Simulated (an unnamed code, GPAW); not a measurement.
**Second-order optical response of PtSeO (model structure)**

Aim: the second-order susceptibility of PtSeO (model structure), which has no centre of inversion. The cell was made here by substitution or stacking, whether or not such a phase is known. The cell is first relaxed with the unnamed code.

Main program and level: GPAW 26.7.0; DFT, RPBE, plane-wave PAW (GPAW data sets), scalar-relativistic, independent-particle second-harmonic generation.

This is a report of a sequence of runs, with most program output left out.

## Step 1: Set-up

The cell holds 3 atoms: 1 Pt, 1 Se and 1 O. Cell: a = 3.324 Å, b = 3.324 Å, c = 28.391 Å, α = 90.0°, β = 90.0°, γ = 120.0°. All S replaced by O in a single layer of PtSeS. Vacuum lies along c. The height across the vacuum is the one that the program set for its solve, not the one typed.

## Step 2: Relaxation

The structure was built or cut out here, so it is relaxed before any spectrum is computed.

This step: DFT, RPBE, plane-wave PAW, default files, scalar-relativistic, relaxation (unnamed code).

The input, input.yaml:

```yaml
crystal:
  lattice:
    - [3.3244358446, -2.9e-09, 0.0]
    - [-1.6622179198, 2.8790458961, 0.0]
    - [0.0, 0.0, 18.54275283]
  atoms:
    - { symbol: Pt, position: [0.3333333333, 0.6666666667, 0.4968024] }
    - { symbol: Se, position: [0.0, 0.0, 0.56189807] }
    - { symbol: O, position: [0.6666666667, 0.3333333333, 0.43810193] }
  periodic: [true, true, false]
kpoints:
  mp_grid: { grid: [8, 8, 1] }
scf:
  occupations: { method: fermi_dirac, width: 0.05 }
hamiltonian:
  xc: rpbe
output:
  forces: true
  stress: true
relax:
  f_tol: 0.02
  max_steps: 50
  cell: {}
```

On the command line:

```
$ dft run input.yaml --threads 1 --pin off --max-ram 4096MiB --backend cpu --events-out ev --progress --plain --runs-dir out
```

The job ended after 48 s (1 thread of Arm Neoverse V1, shared host; peak memory 0.45 GiB).

With the open boundary the program solves in a cell lengthened to 28.4 Å along the normal; volumes below are of that cell.

Relaxation path:

```
step  energy less that of the first step (eV)  largest force component (eV/Å)  volume (Å³)
   1                                   0.0000                          4.2054       271.74
   2                                  -0.5705                          0.6509       298.84
   3                                  -0.5804                          0.1232       300.81
   4                                  -0.5814                          0.0192       301.49
   5                                  -0.5814                          0.0007       301.48
  6*                                  -0.5957                          0.0019       301.48
   7                                  -0.5958                          0.0051       302.85
  8*                                  -0.5960                          0.0051       302.85
```

Relaxation steps marked * repeat the geometry before them on a plane-wave basis chosen anew for their cell, so energy and pressure can jump there.

The run keeps the 6 symmetry operations that it works with, so distortions that break them were not tested.

| cell as run | before | after | change |
| --- | --- | --- | --- |
| a (Å) | 3.324 | 3.510 | +5.6 % |
| b (Å) | 3.324 | 3.510 | +5.6 % |

The atoms that moved most (Å, along periodic axes as changes of fractional coordinates times the final cell, across vacuum about the mean position):

| atom | dx | dy | dz | length |
| --- | --- | --- | --- | --- |
| Pt1 | 0.000 | 0.000 | -0.076 | 0.076 |
| O3 | 0.000 | 0.000 | 0.059 | 0.059 |
| Se2 | 0.000 | 0.000 | 0.017 | 0.017 |

Final coordinates:

```
Pt Se O
1.0
     3.50963    0.00000    0.00000
    -1.75481    3.03943    0.00000
     0.00000    0.00000   28.39104
Pt Se O
1 1 1
Direct
  0.33333 0.66667 0.32179
  0.00000 0.00000 0.36758
  0.66667 0.33333 0.28822
```

The relaxation ends with a largest force component of 0.0051 eV/Å.

## Step 3: Ground state

First the ground state: is it a metal or has it a gap?

This step: DFT, RPBE, plane-wave PAW (GPAW data sets), scalar-relativistic, ground state (GPAW 26.7.0).

The cell differs from the one that the last finished run ended in (c 28.391 → 18.543 Å).

The input, gs.py:

```python
from ase import Atoms
from ase.dft.bandgap import bandgap
from gpaw import GPAW, PW, FermiDirac

atoms = Atoms(['Pt', 'Se', 'O'],
              cell=[[3.509627287908, -0.000000003080, 0.000000000000],
                    [-1.754813641287, 3.039426390683, 0.000000000000],
                    [0.000000000000, 0.000000000000, 18.542752830000]],
              scaled_positions=[[0.333333333333, 0.666666666667, 0.490654627400],
                                [0.000000000000, 0.000000000000, 0.560753885800],
                                [0.666666666667, 0.333333333333, 0.439246114200]],
              pbc=[True, True, False])
atoms.calc = GPAW(mode=PW(450), xc='RPBE', kpts={'size': (7, 7, 1), 'gamma': True},
                  occupations=FermiDirac(0.05), maxiter=150, txt='gs.txt')
print('energy (eV)', atoms.get_potential_energy())
print('Fermi level (eV)', atoms.calc.get_fermi_level())
print('valence electrons', atoms.calc.get_number_of_electrons())
print('gap (eV)', bandgap(atoms.calc, output=None)[0])
print('direct gap (eV)', bandgap(atoms.calc, direct=True, output=None)[0])
atoms.calc.write('gs.gpw')
```

On the command line:

```
$ OMP_NUM_THREADS=1 python gs.py
```

Numbers from this step:

```
energy                 : -13.65 eV
Fermi energy           : -2.486 eV
gap on the k-mesh      : 1.023 eV
direct gap on the mesh : 1.351 eV
electrons              : 28
```

There is a gap, 1.02 eV on this mesh (points off the mesh can give less).

## Step 4: Momentum matrix elements

First the matrix elements, on the mesh without point-group folding.

This step: DFT, RPBE, plane-wave PAW (GPAW data sets), scalar-relativistic, bands at fixed density, momentum matrix elements (GPAW 26.7.0).

The input, nlo.py:

```python
from ase.dft.bandgap import bandgap
from gpaw import GPAW, FermiDirac
from gpaw.nlopt.matrixel import make_nlodata

calc = GPAW('gs.gpw').fixed_density(kpts={'size': (18, 18, 1), 'gamma': True}, nbands=33, convergence={'bands': 27},
                                    occupations=FermiDirac(0.001), symmetry={'point_group': False, 'time_reversal': True}, txt='nlo.txt')
print('gap (eV)', bandgap(calc, output=None)[0])
print('direct gap (eV)', bandgap(calc, direct=True, output=None)[0])
print('top band over the Fermi level (eV)', min(calc.get_eigenvalues(kpt=k)[26] for k in range(len(calc.get_ibz_k_points()))) - calc.get_fermi_level())
calc.write('nlo.gpw', mode='all')
make_nlodata('nlo.gpw', ni=0, nf=27).write('mml.npz')
```

On the command line:

```
$ OMP_NUM_THREADS=1 python nlo.py
```

Read-outs, printed or worked out from the files:

| Property | Result |
| --- | --- |
| direct gap on the mesh | 1.307 eV |

## Step 5: Second-harmonic generation

The second-order response, which needs sums over three bands.

This step: DFT, RPBE, plane-wave PAW (GPAW data sets), scalar-relativistic, independent-particle second-harmonic generation (GPAW 26.7.0).

The input, shg.py:

```python
import numpy as np
from gpaw.mpi import world
from gpaw.nlopt.basic import NLOData
from gpaw.nlopt.shg import get_shg

nlodata = NLOData.load('mml.npz', comm=world)
w = np.linspace(0.05, 6, 121)
for pol in ['xxy', 'xxz', 'zxx', 'zzz']:
    x = get_shg(nlodata, freqs=w, eta=0.05, pol=pol, eshift=0, gauge='lg', out_name=f'shg_{pol}.npy')
    np.savetxt(f'shg_{pol}.txt', np.c_[w, x[1].real * 1e12, x[1].imag * 1e12], fmt='%.5g', header='eV, Re and Im chi(2) in pm/V')
```

On the command line:

```
$ OMP_NUM_THREADS=1 python shg.py
```

Read-outs, printed or worked out from the files:

* largest chi(2) component at low energy: 156.0 nm pm/V
* largest chi(2) at a resonance: 803.3 nm pm/V

|χ(2)(−2ω;ω,ω)| against pump photon energy; values in nm pm/V:

```
pump photon energy (eV)   xxy   xxz   zxx   zzz
                    0.5   164   281  65.1   104
                    1.0   470   322  83.3   150
                    1.5   366   320   255   120
                    2.0   175  33.4   135  67.7
                    2.5   118  47.7   267  24.9
                    3.0  81.9   211   109   178
                    3.5   207   213   152   221
                    4.0   203   127   324  91.3
                    4.5  70.4  15.7   239  29.7
                    5.0  22.9  25.5  68.3   128
                    5.5  3.64  29.9  35.0  57.7
                    6.0  10.6  10.1  80.5  81.8
```

## Step 6: Shift current

The shift current is the intrinsic part of the bulk photovoltaic effect.

This step: DFT, RPBE, plane-wave PAW (GPAW data sets), scalar-relativistic, independent-particle shift current (GPAW 26.7.0).

The input, shift.py:

```python
import numpy as np
from gpaw.mpi import world
from gpaw.nlopt.basic import NLOData
from gpaw.nlopt.shift import get_shift

nlodata = NLOData.load('mml.npz', comm=world)
w = np.linspace(0.0, 8, 121)
for pol in ['xxy', 'xxz', 'zxx', 'zzz']:
    x = get_shift(nlodata, freqs=w, eta=0.1, pol=pol, eshift=0, Etol=0.01, out_name=f'shift_{pol}.npy')
    np.savetxt(f'shift_{pol}.txt', np.c_[w, x[1].real * 1e6], fmt='%.5g', header='eV, sigma in uA/V^2')
```

On the command line:

```
$ OMP_NUM_THREADS=1 python shift.py
```

This step gave:

- largest shift conductivity in size: 30.38 nm uA/V²

Shift-current conductivity against photon energy; values in nm uA/V²:

| photon energy (eV) | xxy | xxz | zxx | zzz |
| --- | --- | --- | --- | --- |
| 0.00 | 0 | 0 | 0 | 0 |
| 0.25 | -0.141 | 0.0184 | 0.127 | 0.0348 |
| 0.50 | -0.324 | 0.0463 | 0.295 | 0.0842 |
| 0.75 | -0.633 | 0.105 | 0.584 | 0.182 |
| 1.00 | -1.36 | 0.284 | 1.29 | 0.467 |
| 1.25 | -4.95 | 1.50 | 4.90 | 2.47 |
| 1.50 | -17.2 | 3.61 | 18.3 | 5.60 |
| 1.75 | -10.8 | 1.00 | 9.48 | 2.68 |
| 2.00 | -10.6 | 2.53 | 9.84 | 1.33 |
| 2.25 | -16.9 | 4.36 | 14.1 | 0.889 |
| 2.50 | -27.8 | 3.53 | 11.5 | -0.0762 |
| 2.75 | -21.5 | 2.44 | 10.2 | -0.521 |
| 3.00 | -17.0 | -2.19 | 6.72 | -0.707 |
| 3.25 | -13.6 | -4.07 | 5.69 | -0.243 |
| 3.50 | 0.805 | -6.07 | 5.79 | -1.85 |
| 3.75 | 1.74 | -12.3 | 2.84 | -4.48 |
| 4.00 | 2.26 | -11.5 | 1.40 | -2.93 |
| 4.25 | -0.830 | -9.87 | 2.02 | -0.686 |
| 4.50 | 0.458 | -7.91 | 4.65 | 0.716 |
| 4.75 | -1.29 | -2.91 | 2.86 | 0.605 |
| 5.00 | -1.33 | -3.30 | 3.97 | 1.50 |
| 5.25 | 0.332 | -3.99 | 3.22 | -0.419 |
| 5.50 | 0.557 | 0.0518 | 2.37 | 2.17 |
| 5.75 | 0.945 | 0.497 | 2.43 | 5.73 |
| 6.00 | 4.00 | -2.52 | 3.04 | 6.45 |
| 6.25 | 3.90 | -7.82 | 5.12 | -1.05 |
| 6.50 | 1.86 | -6.89 | 5.92 | 2.70 |
| 6.75 | -0.706 | -6.53 | 3.68 | -1.82 |
| 7.00 | 1.44 | -6.13 | 4.15 | -0.0282 |
| 7.25 | 2.66 | -4.48 | 4.72 | 0.825 |
| 7.50 | 1.77 | -6.41 | 0.567 | 1.74 |
| 7.75 | -3.02 | -7.63 | 1.29 | 1.99 |
| 8.00 | -2.51 | -3.50 | -2.79 | 0.426 |

## Step 7: Broadening in the shift current, 0.2 eV

Only the lines' width or shape changes, not the transitions.

The input, shift.py:

```python
import numpy as np
from gpaw.mpi import world
from gpaw.nlopt.basic import NLOData
from gpaw.nlopt.shift import get_shift

nlodata = NLOData.load('mml.npz', comm=world)
w = np.linspace(0.0, 8, 121)
for pol in ['xxy', 'xxz']:
    x = get_shift(nlodata, freqs=w, eta=0.2, pol=pol, eshift=0, Etol=0.01, out_name=f'shift_{pol}.npy')
    np.savetxt(f'shift_{pol}.txt', np.c_[w, x[1].real * 1e6], fmt='%.5g', header='eV, sigma in uA/V^2')
```

On the command line:

```
$ OMP_NUM_THREADS=1 python shift.py
```

Read-outs, printed or worked out from the files:

```
largest shift conductivity in size : 22.04 nm uA/V²
```

The shift-current conductivity by photon energy; values in nm uA/V²:

```csv
photon energy (eV),xxy,xxz
0.0,0,0
0.5,-0.630,0.0883
1.0,-2.47,0.484
1.5,-13.3,2.28
2.0,-11.0,2.23
2.5,-21.4,2.66
3.0,-14.6,-1.57
3.5,-2.93,-6.40
4.0,0.995,-10.7
4.5,-0.287,-6.86
5.0,-1.15,-3.97
5.5,0.500,-1.16
6.0,2.76,-3.14
6.5,1.65,-6.51
7.0,1.31,-5.78
7.5,1.12,-5.66
8.0,-2.11,-4.10
```

## Step 8: Summary of results

| Item | Value |
| --- | --- |
| largest chi(2) component at low energy (second-harmonic generation, xxz) | 156 nm pm/V |
| largest shift conductivity in size (shift current) | 30.4 nm uA/V² |
| largest shift conductivity in size (broadening in the shift current, 0.2 eV) | 22.0 nm uA/V² |

The largest component at low energy is 156 nm pm/V; the highest resonance of the components run reaches 803 nm pm/V on the program's fine grid, a height that hangs on mesh and broadening. Heights and fine structure depend on the k-mesh and the broadening typed. These are independent-particle sums without local fields or excitons, and a gap that is too small makes χ(2) too large. The scripts print values over the cell's volume; the tables give them times the cell height, 1.85 nm. Far below the gap xxz and zxx should agree (Kleinman symmetry); they don't here, so these values are doubtful. Spin-orbit coupling is left out although heavy atoms are present.

[Machine, clock and banner lines and Python warnings are left out of the logs.]

[Logs are printed without paths, hosts, clocks, repeated set-up lines and the standing remarks that a program may print on its own settings, such as how far it seeks lower states.]

[Hosts, paths, dates, database ids (printed as entryN), source tags and the programs' standing remarks are cut or masked in the printed files.]
